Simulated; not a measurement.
# Formation energy and levels of the vacancy V_S (site 1) in SrAl2S4 (Cccm), part 2 of 2

Aim: at which Fermi levels does V_S (site 1) in SrAl2S4 (Cccm) change its charge? The model is a cell of 56 host atoms with 1 S taken out.

Place-levels on PBEsol runs: charge-transition levels and formation energies with image-charge correction and potential alignment at the atomic sites.

So far. Step 3 (place-levels, PBEsol): Under PBEsol the gap is 3.80 eV, (+2/+1) 1.21, (+1/0) 1.34, (0/−1) 3.45 eV.

### Step 4. The same at the relaxations' own k-points

The relaxations' own energies give the levels at their sampling, for comparison.

The input, levels.relax_mesh.yaml:

```yaml
host:
  run: host.relax.run
  levels_from: { run: edges.relax.run }
states: [qm1_M1.relax.run, q0.relax.run, qp1_M1.relax.run, qp2.relax.run]
chemical_potentials:
  S:
    energy: -884.879081
    dataset: "<sha256 of the dataset>"
```

The run is started by

```console
$ dft place-levels levels.relax_mesh.yaml -- --threads 4 --pin off --max-ram 7536MiB
```

Numbers of over 12 decimals in the logs are rounded to 6 here.

The log of the run:

```text
(+2/+1) 1.206 eV above the valence edge, 2.594 eV under the conduction edge
(+1/0) 1.318 eV above the valence edge, 2.482 eV under the conduction edge
(0/-1) 3.446 eV above the valence edge, 0.354 eV under the conduction edge
formation energy of charge +2: +1.006 eV with the Fermi level at the valence edge
formation energy of charge +1: +2.212 eV with the Fermi level at the valence edge
formation energy of charge 0: +3.530 eV with the Fermi level at the valence edge
formation energy of charge -1: +6.976 eV with the Fermi level at the valence edge
  edges by pbesol of host.levels_from (edges.relax.run), its mesh sampled to repeats of 31.24 Å (the valence edge +0.116 eV and the conduction edge -0.173 eV from those of the host's own run), gap 3.800 eV; the host is sampled to repeats of 11.94 Å
[... the lines on each state left out ...]
```

It took 0.17 s on 4 threads of Arm Neoverse V1, shared host.

Levels between neighbouring charges, in eV above the valence top:

|  | gap (eV) | (+2/+1) | (+1/0) | (0/−1) |
| --- | --- | --- | --- | --- |
| one point at (¼, ¼, ¼) | 3.80 | 1.21 | 1.32 | 3.45 |
| a 2×2×2 shifted mesh | 3.80 | 1.21 | 1.34 | 3.45 |

Going from one point at (¼, ¼, ¼) to a 2×2×2 shifted mesh moves the levels that carry no band-filling term by up to 0.02 eV and formation energies against the elements by up to 0.03 eV.

### Step 5. place-levels, LDA

LDA on the same structure is run to see how far the result rests on the functional, though not on the errors that semilocal functionals share; the sampling changes too, to one point at (¼, ¼, ¼), so differences hold both changes.

The input, qm1_M1.lda/input.yaml:

```yaml
crystal:
  checkpoint: "../qm1_M1.relax.run"
  host: checkpoint
total_charge: -1
basis:
  ecutwfc: 420
  xc_grid: 2
hamiltonian:
  xc: lda
kpoints:
  mp_grid: { grid: [1, 1, 1], shift: [0.25, 0.25, 0.25] }
magnetization:
  spin_polarized: true
  initial_magnetization: 1
  spin_locking: { lock_magnetization: hard }
scf:
  occupations: { method: fermi_dirac, width: 0.01 }
  max_iter: 100
output:
  forces: true
  eigenvalues: true
  charged_corrections:
    epsilon: [5.15, 4.65, 4.64]
    static_epsilon: [9.32, 8.46, 7.92]
    defect_position: [0.323636, 0.676364, 0.591067]
checkpoint:
  write: "../qm1_M1.lda.run"
  compress: false
  write_wavefunctions: false
  write_every: 100000
```

Run time: 45 s. Hardware: 4 threads; peak memory 2.8 GiB.

The input, levels.lda.yaml:

```yaml
host:
  run: host.lda.run
  levels_from: { run: edges.lda.run }
states: [qm1_M1.lda.run, q0.lda.run, qp1_M1.lda.run, qp2.lda.run]
geometry_from:
  qm1_M1.lda.run: qm1_M1.relax.run
  q0.lda.run: q0.relax.run
  qp1_M1.lda.run: qp1_M1.relax.run
  qp2.lda.run: qp2.relax.run
  host.lda.run: host.relax.run
chemical_potentials:
  S:
    energy: -869.479588
    dataset: "<sha256 of the dataset>"
```

The run is started by

```console
$ dft place-levels levels.lda.yaml -- --threads 4 --pin off --max-ram 7536MiB
```

The log of the run:

```text
(+2/+1) 1.313 eV above the valence edge, 2.358 eV under the conduction edge; not on the lower envelope
(+1/0) 1.285 eV above the valence edge, 2.386 eV under the conduction edge; not on the lower envelope
(0/-1) 3.451 eV above the valence edge, 0.220 eV under the conduction edge
[...]
formation energy of charge +2: +1.088 eV with the Fermi level at the valence edge
formation energy of charge +1: +2.401 eV with the Fermi level at the valence edge
formation energy of charge 0: +3.686 eV with the Fermi level at the valence edge
formation energy of charge -1: +7.138 eV with the Fermi level at the valence edge
  edges by lda of host.levels_from (edges.lda.run), its mesh sampled to repeats of 31.24 Å (the valence edge +0.118 eV and the conduction edge -0.170 eV from those of the host's own run), gap 3.672 eV; the host is sampled to repeats of 11.94 Å
[... the lines on each state left out ...]
```

Run time: 0.26 s. Hardware: 4 threads.

Under LDA the gap is 3.67 eV, (+2/+1) 1.31, (+1/0) 1.29, (0/−1) 3.45 eV; the steps are inverted, so the lowest state changes at (+2/0) 1.30 eV.

### Step 6. Another choice

The levels are placed again with one choice changed, to see how much they rest on it.

levels.try0.yaml is levels.point.yaml with these lines changed:

```diff
-static_epsilon: [9.32, 8.46, 7.92]
+static_epsilon: [5.15, 4.65, 4.64]
```

The run is started by

```console
$ dft place-levels levels.try0.yaml -- --threads 4 --pin off --max-ram 7536MiB
```

The log of the run:

```text
(+2/+1) 0.874 eV above the valence edge, 2.926 eV under the conduction edge
(+1/0) 1.228 eV above the valence edge, 2.572 eV under the conduction edge
(0/-1) 3.563 eV above the valence edge, 0.237 eV under the conduction edge
formation energy of charge +2: +1.454 eV with the Fermi level at the valence edge
formation energy of charge +1: +2.328 eV with the Fermi level at the valence edge
formation energy of charge 0: +3.556 eV with the Fermi level at the valence edge
formation energy of charge -1: +7.120 eV with the Fermi level at the valence edge
vertical -1 to 0: no energy, since no alignment is typed
vertical +1 to 0: no energy, since no alignment is typed
vertical +2 to 0: no energy, since no alignment is typed
[...]
[... the lines on each state left out ...]
```

Wall time 0.45 s (4 threads of Arm Neoverse V1, shared host).

The change: the electronic dielectric constant for relaxed ions.

Levels in eV above the valence top; the changed ones are not the defect's:

|  | gap (eV) | (+2/+1) | (+1/0) | (0/−1) |
| --- | --- | --- | --- | --- |
| changed | 3.80 | 0.87 | 1.23 | 3.56 |
| as set up | 3.80 | 1.21 | 1.34 | 3.45 |

The largest shift is 0.34 eV.

### Step 7. The ladder

Levels between neighbouring charges, in eV above each run's own valence top:

|  | gap (eV) | (+2/+1) | (+1/0) | (0/−1) | CPU time a state at this stage (restarts are quicker than cold starts) |
| --- | --- | --- | --- | --- | --- |
| PBEsol, 2×2×2 shifted mesh | 3.80 | 1.21 | 1.34 | 3.45 | 8.5 min |
| LDA on PBEsol structures, (¼, ¼, ¼) | 3.67 | 1.31 | 1.29 | 3.45 | 2 min |

### Step 8. Results

| Property | Result |
| --- | --- |
| gap of the host | 3.80 eV (PBEsol) |
| level (plus 2/plus 1) | 1.21 eV above the valence top |
| level (plus 1/0) | 1.34 eV above the valence top |
| level (0/minus 1) | 3.45 eV above the valence top |
| lowest of the charges placed, just above the valence top (0.02 eV) | +2 |
| lowest of the charges placed, just below the conduction bottom (0.02 eV) | −1 |
| lowest formation energy at mid-gap of the charges run, elemental references | 3.56 eV |

Of the charges placed (−1, 0, +1 and +2), the lowest changes at 1.21 eV (+2/+1), 1.34 eV (+1/0) and 3.45 eV (0/−1) above the valence top, in a gap of 3.80 eV. (0/−1) lies nearer to a band edge than the share of the finite-size correction in it (0.35 eV), and that correction holds for a localised charge alone. Charges above +2 and below −1 were not placed, so these runs say nothing of levels that involve them. States placed: +2 at 0 μB; +1 at 1 μB; 0 at 0 μB; −1 at 1 μB. Other spin states or structures, where not listed, weren't placed. Going from one point at (¼, ¼, ¼) to a 2×2×2 shifted mesh moves the levels that carry no band-filling term by up to 0.02 eV and formation energies against the elements by up to 0.03 eV. The program doubts the alignment of potentials for at least one state, a sign that the cell is small. Limits: PBEsol makes the gap too small and tends to spread out bound carriers.

[Logs are printed without paths, hosts, clocks, repeated set-up lines and the standing remarks that a program may print on its own settings, such as how far it seeks lower states.]

[Hosts, paths, dates, database ids (printed as entryN), source tags and the programs' standing remarks are cut or masked in the printed files.]

[Where a table of states has a column of steps, it counts the stored structures, which are thinned; the runs took as many ionic steps or more.]

[A defect's name tells the site on which it was built; relaxed atoms can leave that site.]

[For some hosts the program warned that the k-mesh of the response run may be too coarse for force constants and the static dielectric constant; such warnings are not shown here.]
